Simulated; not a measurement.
## Cu_Zn-H in ZnO (P6_3mc), charge 0

Wanted: the geometry of Cu_Zn-H at charge 0 in ZnO (P6_3mc), and the states that it brings. We take a cell of 96 host atoms with 1 Cu put on a site of the host and 1 H added.

Main program and level: unnamed code; plane-wave PAW DFT, LDA; relaxation and single points of a defect supercell.

**1. The structure**

The cell holds 97 atoms: 47 Zn, 48 O, 1 Cu and 1 H. Its edges and angles: a = 11.040 Å, b = 11.040 Å, c = 10.306 Å, α = 90.0°, β = 90.0°, γ = 120.0°. It derives from ZnO (space group P6_3mc). Nearest the centre at fractional (0.500, 0.333, 0.499): Cu52 at 0.00 Å, O12 at 1.94 Å, O83 at 1.94 Å, O58 at 1.94 Å, O67 at 1.95 Å, H97 at 2.93 Å, Zn3 at 3.17 Å, Zn15 at 3.17 Å.

Screening for the image-charge correction: ε∞ = (5.17, 5.17, 5.22), ε0 = (9.39, 9.39, 10.09), computed on the host (DFPT, PBEsol, on the LDA cell), and a cell off the functional's own equilibrium shifts the ionic part.

The cell's shortest repeat is 10.3 Å.

Spin is on, and the cell's moment is fixed at 2 μB.

**2. Relaxing the atoms, LDA**

Each atom starts 0.05 Å or so off its site in a random direction: a symmetric start keeps its symmetry, and would miss off-centre moves and Jahn–Teller distortions. Forces are taken at the zone centre alone. The moment is locked at 2 μB to get this spin state; other moments, where tried, are runs of their own.

File q0_M2.relax_smeared/input.yaml:

```yaml
crystal:
  lattice:
    - [9.5607085, 5.51987751, 0.0]
    - [-9.5607084, 5.51987768, 0.0]
    - [0.0, 0.0, 10.30598739]
  atoms:
    - { symbol: Zn, position: [0.0, 0.16666667, 0.24940358] }
    - { symbol: Zn, position: [0.16666667, 0.0, 0.24940358] }
    - { symbol: Zn, position: [0.33333333, 0.33333333, 0.24940358] }
[... 1 atom line left out ...]
    - { symbol: Zn, position: [0.16666667, 0.16666667, 0.49940358] }
    - { symbol: Zn, position: [0.33333333, 0.0, 0.49940358] }
[... 1 atom line left out ...]
    - { symbol: O, position: [0.16666667, 0.16666667, 0.18859642] }
    - { symbol: O, position: [0.33333333, 0.0, 0.18859642] }
    - { symbol: O, position: [0.0, 0.16666667, 0.43859642] }
    - { symbol: O, position: [0.16666667, 0.0, 0.43859642] }
    - { symbol: O, position: [0.33333333, 0.33333333, 0.43859642] }
[... 1 atom line left out ...]
    - { symbol: Zn, position: [0.16666667, 0.0, 0.74940358] }
    - { symbol: Zn, position: [0.33333333, 0.33333333, 0.74940358] }
[... 4 atom lines left out ...]
    - { symbol: O, position: [0.16666667, 0.16666667, 0.68859642] }
    - { symbol: O, position: [0.33333333, 0.0, 0.68859642] }
[... 2 atom lines left out ...]
    - { symbol: O, position: [0.33333333, 0.33333333, 0.93859642] }
[... 5 atom lines left out ...]
    - { symbol: Zn, position: [0.33333333, 0.5, 0.49940358] }
[... 2 atom lines left out ...]
    - { symbol: O, position: [0.33333333, 0.5, 0.18859642] }
[... 11 atom lines left out ...]
    - { symbol: O, position: [0.33333333, 0.5, 0.68859642] }
[... 3 atom lines left out ...]
    - { symbol: Zn, position: [0.5, 0.16666667, 0.24940358] }
[... 1 atom line left out ...]
    - { symbol: Zn, position: [0.83333333, 0.33333333, 0.24940358] }
    - { symbol: Cu, position: [0.5, 0.33333333, 0.49940358] }
    - { symbol: Zn, position: [0.66666667, 0.16666667, 0.49940358] }
[... 1 atom line left out ...]
    - { symbol: O, position: [0.5, 0.33333333, 0.18859642] }
    - { symbol: O, position: [0.66666667, 0.16666667, 0.18859642] }
[... 1 atom line left out ...]
    - { symbol: O, position: [0.5, 0.16666667, 0.43859642] }
[... 1 atom line left out ...]
    - { symbol: O, position: [0.83333333, 0.33333333, 0.43859642] }
    - { symbol: Zn, position: [0.5, 0.16666667, 0.74940358] }
[... 1 atom line left out ...]
    - { symbol: Zn, position: [0.83333333, 0.33333333, 0.74940358] }
[... 3 atom lines left out ...]
    - { symbol: O, position: [0.5, 0.33333333, 0.68859642] }
    - { symbol: O, position: [0.66666667, 0.16666667, 0.68859642] }
[... 1 atom line left out ...]
    - { symbol: O, position: [0.5, 0.16666667, 0.93859642] }
[... 2 atom lines left out ...]
    - { symbol: Zn, position: [0.5, 0.66666667, 0.24940358] }
    - { symbol: Zn, position: [0.66666667, 0.5, 0.24940358] }
[... 2 atom lines left out ...]
    - { symbol: Zn, position: [0.66666667, 0.66666667, 0.49940358] }
    - { symbol: Zn, position: [0.83333333, 0.5, 0.49940358] }
[... 1 atom line left out ...]
    - { symbol: O, position: [0.66666667, 0.66666667, 0.18859642] }
    - { symbol: O, position: [0.83333333, 0.5, 0.18859642] }
    - { symbol: O, position: [0.5, 0.66666667, 0.43859642] }
    - { symbol: O, position: [0.66666667, 0.5, 0.43859642] }
    - { symbol: O, position: [0.83333333, 0.83333333, 0.43859642] }
    - { symbol: Zn, position: [0.5, 0.66666667, 0.74940358] }
    - { symbol: Zn, position: [0.66666667, 0.5, 0.74940358] }
[... 5 atom lines left out ...]
    - { symbol: O, position: [0.66666667, 0.66666667, 0.68859642] }
    - { symbol: O, position: [0.83333333, 0.5, 0.68859642] }
[... 1 atom line left out ...]
    - { symbol: O, position: [0.66666667, 0.5, 0.93859642] }
[... 1 atom line left out ...]
    - { symbol: H, position: [0.248679, 0.333334, 0.407979] }
  host:
    repeats: [2, 2, 2]
    atoms:
      - { symbol: Zn, position: [0.0, 0.33333333, 0.49880717] }
      - { symbol: Zn, position: [0.33333333, 0.0, 0.49880717] }
      # ... 10 more atoms of the perfect host
basis:
  ecutwfc: 420
  xc_grid: 2
hamiltonian:
  xc: lda
kpoints:
  mp_grid: { grid: [1, 1, 1] }
magnetization:
  spin_polarized: true
  initial_magnetization: 2
  spin_locking: { lock_magnetization: hard }
scf:
  occupations: { method: fermi_dirac, width: 0.01 }
  max_iter: 80
output:
  forces: true
  charged_corrections:
    epsilon: [5.17, 5.17, 5.22]
    static_epsilon: [9.39, 9.39, 10.09]
    defect_position: [0.5, 0.333333, 0.499404]
relax:
  f_tol: 0.01
  max_steps: 80
  random_displacement: { amplitude: 0.05, seed: 3412 }
checkpoint:
  write: "../q0_M2.relax_smeared.run"
  compress: false
  write_wavefunctions: true
  write_every: 100000
```

Started as:

```bash
$ dft run input.yaml --threads 4 --pin off --max-ram 7536MiB --backend cpu --events-out ev --progress --plain --runs-dir out
```

Numbers of over 12 decimals in the logs are rounded to 6 here.

Log:

```text
[... repeated set-up lines and file paths are left out, and long positions are rounded to six places ...]
Engine: dft, aarch64-unknown-linux-gnu
Pseudopotentials: kind: paw
Pseudopotential: Zn, paw, valence charge 12, recommended cutoff 420 eV (normal), Zn.paw
Pseudopotential: O, paw, valence charge 6, recommended cutoff 420 eV (normal), O.paw
Pseudopotential: Cu, paw, valence charge 19, recommended cutoff 420 eV (normal), Cu.paw
Pseudopotential: H, paw, valence charge 1, recommended cutoff 420 eV (normal), H.paw
Functional definition: SPW92
  exchange = slater_x
  correlation = pw_c
Crystal: 97 atoms, lattice volume = 1087.775 Å³
Basis set: ecut = 420 eV, 21287 PW (Γ), exchange–correlation on 150×150×144 points (8 copies of the dense FFT grid, shifted against one another)
Bands: 534, of which v1, the nominal top of the filled ones, is band 436 counted from 1 (435 counted from 0)
Symmetry: 1 space group operations
k-points: 1
Non-local potential: Zn, projectors of the file, l = 0: 2, l = 1: 2, l = 2: 3, l = 3: 1
Non-local potential: O, projectors of the file, l = 0: 2, l = 1: 2, l = 2: 1
Non-local potential: Cu, projectors of the file, l = 0: 3, l = 1: 2, l = 2: 3, l = 3: 1
Non-local potential: H, projectors of the file, l = 0: 2, l = 1: 1
PAW form: soft (Blöchl's): semilocal exchange-correlation on the pseudo side does not see the compensation charge
PAW frozen core: Zn, regenerated for the run's functional, and the local potential with it (the file was generated under x = pbe(κ = 0.804, μ = 0.219515), c = pbe(β = 0.066725))
PAW frozen core: O, regenerated for the run's functional, and the local potential with it (the file was generated under x = pbe(κ = 0.804, μ = 0.219515), c = pbe(β = 0.066725))
PAW frozen core: Cu, regenerated for the run's functional, and the local potential with it (the file was generated under x = pbe(κ = 0.804, μ = 0.219515), c = pbe(β = 0.066725))
PAW one-centre angular grid: Zn, 590 points (default); XC on 64 Gauss nodes
PAW one-centre angular grid: O, 110 points (default); XC on 64 Gauss nodes
PAW one-centre angular grid: Cu, 590 points (default); XC on 64 Gauss nodes
PAW one-centre angular grid: H, 110 points (default); XC on 64 Gauss nodes
Initial density: superposition of atomic densities (chi_scale 0.1, normalization cell, long waves kept (reshape's long-wave potential 0.08 eV rms))
Starting moments: Σ|m| = 2 μB on 97 of 97 sites
Initial wavefunctions: pseudopotential atomic-orbital guess
Functional: x = slater, c = lda
SCF iter   1: F=—  HF=-185835.192499 eV  |F-HF|=—  |Δ(HF+E_count)|=         —  Δρ=5.26e-2 (↑4.86e-2 ↓5.26e-2)  dr2=6.06e1  dr2_m=7.99e-1  M=2.000 μB ∫|m|=2.005 μB  β_m=0.30  ethr=3.10e-3  ⟨swp⟩=6.0  Hψ=3938  notcnv=0
preconditioner: auto → Resta (q_TF=auto, 2.630 Å⁻¹)  ε∞=6.5  [insulator: Δε(μ)=0.046 eV  Ē_g=14.055 eV  σ=0.010 eV  W_gap=0.82  n_scr=332 (ndim 8)  ℏωp=33.1 eV  f_vac=0.000  D(μ)=16.65/eV (n_scr^D=70)  ε∞_Penn≈6.5]
spin=Collinear: Resta preconditioning applied to the charge; magnetization (m = ρ↑ − ρ↓) channel mixes plain (no charge-response kernel on spin).
SCF iter   2: F=—  HF=-185819.762702 eV  |F-HF|=—  |Δ(HF+E_count)|=    1.54e1  Δρ=2.80e-2 (↑2.49e-2 ↓2.80e-2)  dr2=1.85e1  dr2_m=4.18e-1  M=2.000 μB ∫|m|=2.006 μB  β_m=0.42  ethr=3.10e-3  ⟨swp⟩=3.0  Hψ=2029  notcnv=0  defer=178
SCF iter   3: F=—  HF=-185814.408320 eV  |F-HF|=—  |Δ(HF+E_count)|=    5.35e0  Δρ=1.24e-2 (↑9.90e-3 ↓1.24e-2)  dr2=4.20e0  dr2_m=1.48e-1  M=2.000 μB ∫|m|=2.018 μB  β_m=0.51  ethr=2.12e-3  ⟨swp⟩=2.0  Hψ=1246  notcnv=0  defer=178
SCF iter   4: F=—  HF=-185813.148982 eV  |F-HF|=—  |Δ(HF+E_count)|=    1.26e0  Δρ=9.55e-3 (↑3.35e-3 ↓9.55e-3)  dr2=1.12e0  dr2_m=1.89e-1  M=2.000 μB ∫|m|=2.040 μB  β_m=0.44  ethr=4.82e-4  ⟨swp⟩=2.0  Hψ=1691  notcnv=0  defer=178
SCF iter   5: F=—  HF=-185813.089423 eV  |F-HF|=—  |Δ(HF+E_count)|=   5.96e-2  Δρ=5.39e-3 (↑2.76e-3 ↓5.39e-3)  dr2=4.37e-1  dr2_m=5.11e-2  M=2.000 μB ∫|m|=2.016 μB  β_m=0.68  ethr=1.29e-4  ⟨swp⟩=2.0  Hψ=1710  notcnv=0  defer=178
SCF iter   6: F=—  HF=-185813.349070 eV  |F-HF|=—  |Δ(HF+E_count)|=   2.60e-1  Δρ=1.28e-2 (↑3.30e-3 ↓1.28e-2)  dr2=2.02e0  dr2_m=2.66e-1  M=2.000 μB ∫|m|=2.055 μB  β_m=0.48  ethr=5.02e-5  ⟨swp⟩=3.5  Hψ=1796  notcnv=0  defer=178  recentre
SCF iter   7: F=—  HF=-185813.158409 eV  |F-HF|=—  |Δ(HF+E_count)|=   1.91e-1  Δρ=1.31e-3 (↑6.59e-4 ↓1.31e-3)  dr2=4.56e-2  dr2_m=2.83e-3  M=2.000 μB ∫|m|=2.017 μB  β_m=0.47  ethr=5.02e-5  ⟨swp⟩=2.0  Hψ=2120  notcnv=0  defer=178
SCF iter   8: F=—  HF=-185813.150695 eV  |F-HF|=—  |Δ(HF+E_count)|=   7.71e-3  Δρ=8.50e-4 (↑3.25e-4 ↓8.50e-4)  dr2=1.28e-2  dr2_m=1.50e-3  M=2.000 μB ∫|m|=2.017 μB  β_m=0.57  ethr=5.23e-6  ⟨swp⟩=2.0  Hψ=1141  notcnv=0  defer=178
SCF iter   9: F=—  HF=-185813.152891 eV  |F-HF|=—  |Δ(HF+E_count)|=   2.20e-3  Δρ=1.09e-3 (↑2.98e-4 ↓1.09e-3)  dr2=1.50e-2  dr2_m=2.18e-3  M=2.000 μB ∫|m|=2.019 μB  β_m=0.47  ethr=1.46e-6  ⟨swp⟩=2.0  Hψ=1780  notcnv=0  defer=178
SCF iter  10: F=—  HF=-185813.152308 eV  |F-HF|=—  |Δ(HF+E_count)|=   5.84e-4  Δρ=4.65e-4 (↑1.15e-4 ↓4.65e-4)  dr2=1.70e-3  dr2_m=5.39e-4  M=2.000 μB ∫|m|=2.017 μB  β_m=0.49  ethr=1.46e-6  ⟨swp⟩=2.0  Hψ=1770  notcnv=0  defer=178
SCF iter  11: F=—  HF=-185813.153809 eV  |F-HF|=—  |Δ(HF+E_count)|=   1.50e-3  Δρ=2.07e-4 (↑6.22e-5 ↓2.07e-4)  dr2=4.48e-4  dr2_m=1.25e-4  M=2.000 μB ∫|m|=2.017 μB  β_m=0.60  ethr=1.95e-7  ⟨swp⟩=2.5  Hψ=1763  notcnv=0  defer=178
SCF iter  12: F=—  HF=-185813.153784 eV  |F-HF|=—  |Δ(HF+E_count)|=   2.49e-5  Δρ=1.02e-4 (↑3.47e-5 ↓1.02e-4)  dr2=1.39e-4  dr2_m=2.19e-5  M=2.000 μB ∫|m|=2.017 μB  β_m=0.62  ethr=5.14e-8  ⟨swp⟩=2.0  Hψ=1502  notcnv=0  defer=178
SCF iter  13: F=—  HF=-185813.153768 eV  |F-HF|=—  |Δ(HF+E_count)|=   1.54e-5  Δρ=7.36e-5 (↑1.82e-5 ↓7.36e-5)  dr2=4.09e-5  dr2_m=1.19e-5  M=2.000 μB ∫|m|=2.017 μB  β_m=0.51  ethr=1.59e-8  ⟨swp⟩=2.0  Hψ=1719  notcnv=0  defer=178
SCF iter  14: F=—  HF=-185813.153767 eV  |F-HF|=—  |Δ(HF+E_count)|=   1.84e-6  Δρ=5.50e-5 (↑7.20e-6 ↓5.50e-5)  dr2=2.92e-5  dr2_m=7.12e-6  M=2.000 μB ∫|m|=2.017 μB  β_m=0.51  ethr=4.69e-9  ⟨swp⟩=2.0  Hψ=1851  notcnv=0  defer=178
SCF iter  15: F=—  HF=-185813.153765 eV  |F-HF|=—  |Δ(HF+E_count)|=   1.75e-6  Δρ=8.56e-6 (↑5.38e-6 ↓8.56e-6)  dr2=2.01e-6  dr2_m=1.25e-7  M=2.000 μB ∫|m|=2.017 μB  β_m=0.65  ethr=2.87e-10  ⟨swp⟩=2.0  Hψ=2837  notcnv=0
SCF iter  16: F=—  HF=-185813.153765 eV  |F-HF|=—  |Δ(HF+E_count)|=   6.46e-8  Δρ=5.47e-6 (↑2.91e-6 ↓5.47e-6)  dr2=7.11e-7  dr2_m=5.58e-8  M=2.000 μB ∫|m|=2.017 μB  β_m=0.63  ethr=2.31e-10  ⟨swp⟩=3.0  Hψ=2687  notcnv=0
[...]
relax step   8: F+E_penalty+E_count = -185816.43343986 eV  Δ(F+E_penalty+E_count) = -2.855e-2 eV  max|allowed force component| = 9.583e-2 eV/Å  Δτ_max = 0.0972 Å  (11 SCF iters, accepted)
relax step   9: F+E_penalty+E_count = -185816.43522688 eV  Δ(F+E_penalty+E_count) = -1.787e-3 eV  max|allowed force component| = 1.026e-1 eV/Å  Δτ_max = 0.0786 Å  (9 SCF iters, dr2 threshold 1.56e-6 eV, accepted)
relax step  10: F+E_penalty+E_count = -185816.43720435 eV  Δ(F+E_penalty+E_count) = -1.977e-3 eV  max|allowed force component| = 1.363e-1 eV/Å  Δτ_max = 0.0433 Å  (8 SCF iters, dr2 threshold 1.78e-6 eV, accepted)
relax step  11: F+E_penalty+E_count = -185816.43902449 eV  Δ(F+E_penalty+E_count) = -1.820e-3 eV  max|allowed force component| = 3.202e-2 eV/Å  Δτ_max = 0.0231 Å  (6 SCF iters, dr2 threshold 1.86e-5 eV, accepted)
relax step  12: F+E_penalty+E_count = -185816.43943337 eV  Δ(F+E_penalty+E_count) = -4.089e-4 eV  max|allowed force component| = 3.936e-2 eV/Å  Δτ_max = 0.0343 Å  (12 SCF iters, accepted)
SCF iter   1: F=—  HF=-185816.438433 eV  |F-HF|=—  |Δ(HF+E_count)|=         —  Δρ=5.73e-4 (↑3.40e-4 ↓5.73e-4)  dr2=1.64e-3  dr2_m=1.11e-3  M=2.000 μB ∫|m|=2.050 μB  β_m=0.30  ethr=1.84e-6  ⟨swp⟩=6.0  Hψ=2998  notcnv=0  defer=178
SCF iter   2: F=—  HF=-185816.438400 eV  |F-HF|=—  |Δ(HF+E_count)|=   3.28e-5  Δρ=4.07e-4 (↑2.38e-4 ↓4.07e-4)  dr2=7.51e-4  dr2_m=5.64e-4  M=2.000 μB ∫|m|=2.050 μB  β_m=0.56  ethr=1.88e-7  ⟨swp⟩=2.0  Hψ=1781  notcnv=0  defer=178
SCF iter   3: F=—  HF=-185816.438778 eV  |F-HF|=—  |Δ(HF+E_count)|=   3.78e-4  Δρ=5.09e-4 (↑1.42e-4 ↓5.09e-4)  dr2=3.34e-3  dr2_m=4.07e-4  M=2.000 μB ∫|m|=2.048 μB  β_m=0.32  ethr=8.61e-8  ⟨swp⟩=2.0  Hψ=1764  notcnv=0  defer=178  recentre
SCF iter   4: F=—  HF=-185816.438435 eV  |F-HF|=—  |Δ(HF+E_count)|=   3.43e-4  Δρ=1.07e-4 (↑5.57e-5 ↓1.07e-4)  dr2=5.99e-5  dr2_m=3.55e-5  M=2.000 μB ∫|m|=2.050 μB  β_m=0.46  ethr=8.61e-8  ⟨swp⟩=2.0  Hψ=1764  notcnv=0  defer=178
SCF iter   5: F=—  HF=-185816.439982 eV  |F-HF|=—  |Δ(HF+E_count)|=   1.55e-3  Δρ=2.01e-5 (↑1.17e-5 ↓2.01e-5)  dr2=5.55e-6  dr2_m=1.05e-6  M=2.000 μB ∫|m|=2.050 μB  β_m=0.67  ethr=6.87e-9  ⟨swp⟩=2.0  Hψ=1762  notcnv=0  defer=178
SCF iter   6: F=—  HF=-185816.439982 eV  |F-HF|=—  |Δ(HF+E_count)|=   1.27e-7  Δρ=6.45e-6 (↑3.19e-6 ↓6.45e-6)  dr2=8.07e-7  dr2_m=6.49e-8  M=2.000 μB ∫|m|=2.050 μB  β_m=0.68  ethr=6.36e-10  ⟨swp⟩=2.5  Hψ=1756  notcnv=0  defer=178
SCF iter   7: F=—  HF=-185816.439982 eV  |F-HF|=—  |Δ(HF+E_count)|=   3.60e-8  Δρ=4.74e-6 (↑2.03e-6 ↓4.74e-6)  dr2=4.50e-7  dr2_m=3.32e-8  M=2.000 μB ∫|m|=2.050 μB  β_m=0.69  ethr=9.25e-11  ⟨swp⟩=2.0  Hψ=1754  notcnv=0  defer=178
iter 8 did not close the SCF: its close was put off for a magnetic moment that had not settled (scf_convergence_deferred on its scf_iter line)
SCF iter   8: F=-185816.439982 eV  HF=-185816.439982 eV  |F-HF|=7.08e-8  |Δ(HF+E_count)|=   4.42e-8  Δρ=1.61e-6 (↑8.64e-7 ↓1.61e-6)  dr2=6.83e-8  dr2_m=2.34e-9  M=2.000 μB ∫|m|=2.050 μB  β_m=0.68  ethr=1.15e-11  ⟨swp⟩=3.0  Hψ=3589  notcnv=0
SCF iter   9: F=-185816.439982 eV  HF=-185816.439982 eV  |F-HF|=1.22e-8  |Δ(HF+E_count)|=   1.12e-8  Δρ=9.58e-7 (↑3.89e-7 ↓9.58e-7)  dr2=1.41e-8  dr2_m=1.70e-9  M=2.000 μB ∫|m|=2.050 μB  ethr=7.84e-12  ⟨swp⟩=1.0  Hψ=2838  notcnv=0
SCF 13 converged in 9 iterations: F = -185816.439982 eV  dr2 = 1.41e-8
relax step  13: F+E_penalty+E_count = -185816.43998183 eV  Δ(F+E_penalty+E_count) = -5.485e-4 eV  max|allowed force component| = 9.610e-3 eV/Å  Δτ_max = 0.0140 Å  (9 SCF iters, accepted)
NSCF: frozen V_eff on 1 k-points
the band table was solved once a step of the walk had ended and its energy, with any forces and stress, was formed, with the checks that follow a solve (3407 applications of the Hamiltonian). They found nothing against the state; [...]
SCF converged after 9 iterations
Stability checked in part: among states of this total moment the steps that led to this state did not find it unstable. No probe was made; neither looks for a lower state of another moment (fixed_total_moment; see scf.lower_state_search)
Magnetization: 2.0000 μB (437.0000 up, 435.0000 down)
Absolute magnetization: 2.0412 μB (∫|ρ↑−ρ↓|, with the PAW one-centre terms)
Spin contamination: 0.0011 ħ² per cell (⟨S²⟩ above its minimum at these occupations)
Per-site moments (μB) at R_I (Å): [(0.0020931, 0.796602), (0.00262394, 0.799118), (0.00231594, 0.781137), [... 94 left out ...]
Free energy (F): -185816.439982 eV
Harris-Foulkes:  -185816.439982 eV  (|F-HF|=1.22e-8)
Internal energy: -185816.439980 eV  (E = F + TS)
E sigma→0 (E₀):  -185816.439981 eV
Entropy (-TS):   -0.000002 eV (-0.000 meV/atom)
Fermi energy:    8.170456 (↑ 9.712114, ↓ 7.831523) eV
--- Per-component energies (eV) ---
  E_band       = 1154.458449
  E_kinetic    = 14880.277964
  E_local      = -98144.519073  (includes V_loc(G=0)·N_el)
  E_nonlocal   = 32032.082974
  E_hartree    = 40344.021317
  E_xc         = -9918.507009
  E_vxc        = -7083.508049  (∫ρ·V_xc dr)
  E_paw        = -91379.167758  (= ΣΔE_a)
  E_vpaw       = -21218.031353  (= ΣTr[D̂ρ^β])
  E_aug_tail   = 0.103750  (compensation charges beyond the density's cutoff)
  E_ewald      = -73709.019679
  E_core_change = 78.287534  (= ΣΔE_core)
  E_smearing   = -0.000002  (= −TS)
  E_closure    = -0.000000  (closes the sum)
  Σ components = -185816.439982   (vs F -185816.439982, Δ=0.00e0)
--- Forces (eV/Å), atoms counted from 1 ---
  atom   1  Zn     0.00062248     0.00051749    -0.00179964
  atom   2  Zn     0.00113109    -0.00001459    -0.00015605
  atom   3  Zn    -0.00112452     0.00113025     0.00302233
  [... 8 atoms left out ...]
  atom  12  O      0.00311039     0.00312204    -0.00199408
  [... 2 atoms left out ...]
  atom  15  Zn    -0.00022888     0.00220860    -0.00308978
  [... 36 atoms left out ...]
  atom  52  Cu     0.00638614     0.00037369    -0.00112215
  [... 5 atoms left out ...]
  atom  58  O     -0.00228605    -0.00136384     0.00876866
  [... 8 atoms left out ...]
  atom  67  O      0.00508528     0.00301459    -0.00960966
  [... 6 atoms left out ...]
  atom  74  Zn    -0.00162651     0.00217025     0.00079221
  [... 8 atoms left out ...]
  atom  83  O     -0.00384677     0.00114423     0.00622939
  [... 2 atoms left out ...]
  atom  86  Zn    -0.00190058    -0.00374598    -0.00458530
  [... 10 atoms left out ...]
  atom  97  H     -0.00452341    -0.00397003    -0.00141257
  max |Σ_I F_I| component: 2.50e-5 eV/Å
--- Band table (eV) ---
  k-point 0 ↑: bands = ["-103.6459", "-61.7024", "-61.6477", "-61.0328", [... 526 left out ...] "17.0868", "17.2422", "17.3388", "17.6349"]
  k-point 0 ↓: bands = ["-103.0642", "-60.9837", "-60.9651", "-60.7479", [... 526 left out ...] "17.1099", "17.2789", "17.3673", "17.6580"]
--- Relaxed structure (13 steps of the walk, 12 accepted, 0 SCFs on fresh bases) ---
  F+E_penalty+E_count = -185816.43998183 eV   max|allowed force component| = 9.610e-3 eV/Å
  atoms:
    - { symbol: Zn, position: [-0.001450, 0.163962, 0.247635] }
    - { symbol: Zn, position: [0.166784, -0.000710, 0.247007] }
    - { symbol: Zn, position: [0.336936, 0.333050, 0.234781] }
    [... 8 atoms left out ...]
    - { symbol: O, position: [0.289350, 0.333232, 0.423624] }
    [... 2 atoms left out ...]
    - { symbol: Zn, position: [0.331746, 0.335510, 0.751334] }
    [... 36 atoms left out ...]
    - { symbol: Cu, position: [0.530370, 0.322195, 0.522251] }
    [... 5 atoms left out ...]
    - { symbol: O, position: [0.501910, 0.165511, 0.430916] }
    [... 8 atoms left out ...]
    - { symbol: O, position: [0.501588, 0.339617, 0.696470] }
    [... 6 atoms left out ...]
    - { symbol: Zn, position: [0.666012, 0.497428, 0.251339] }
    [... 8 atoms left out ...]
    - { symbol: O, position: [0.660683, 0.492115, 0.441117] }
    [... 2 atoms left out ...]
    - { symbol: Zn, position: [0.672444, 0.506394, 0.754282] }
    [... 10 atoms left out ...]
    - { symbol: H, position: [0.202488, 0.333230, 0.398176] }
```

The job ended after 16 min (4 threads of Arm Neoverse N1, shared host; peak memory 3.5 GiB; 65 min of CPU time).

[end of part 1 of 2]

[Logs are printed without paths, hosts, clocks, repeated set-up lines and the standing remarks that a program may print on its own settings, such as how far it seeks lower states.]

[Hosts, paths, dates, database ids (printed as entryN), source tags and the programs' standing remarks are cut or masked in the printed files.]

[A defect's name tells the site on which it was built; relaxed atoms can leave that site.]

[For some hosts the program warned that the k-mesh of the response run may be too coarse for force constants and the static dielectric constant; such warnings are not shown here.]
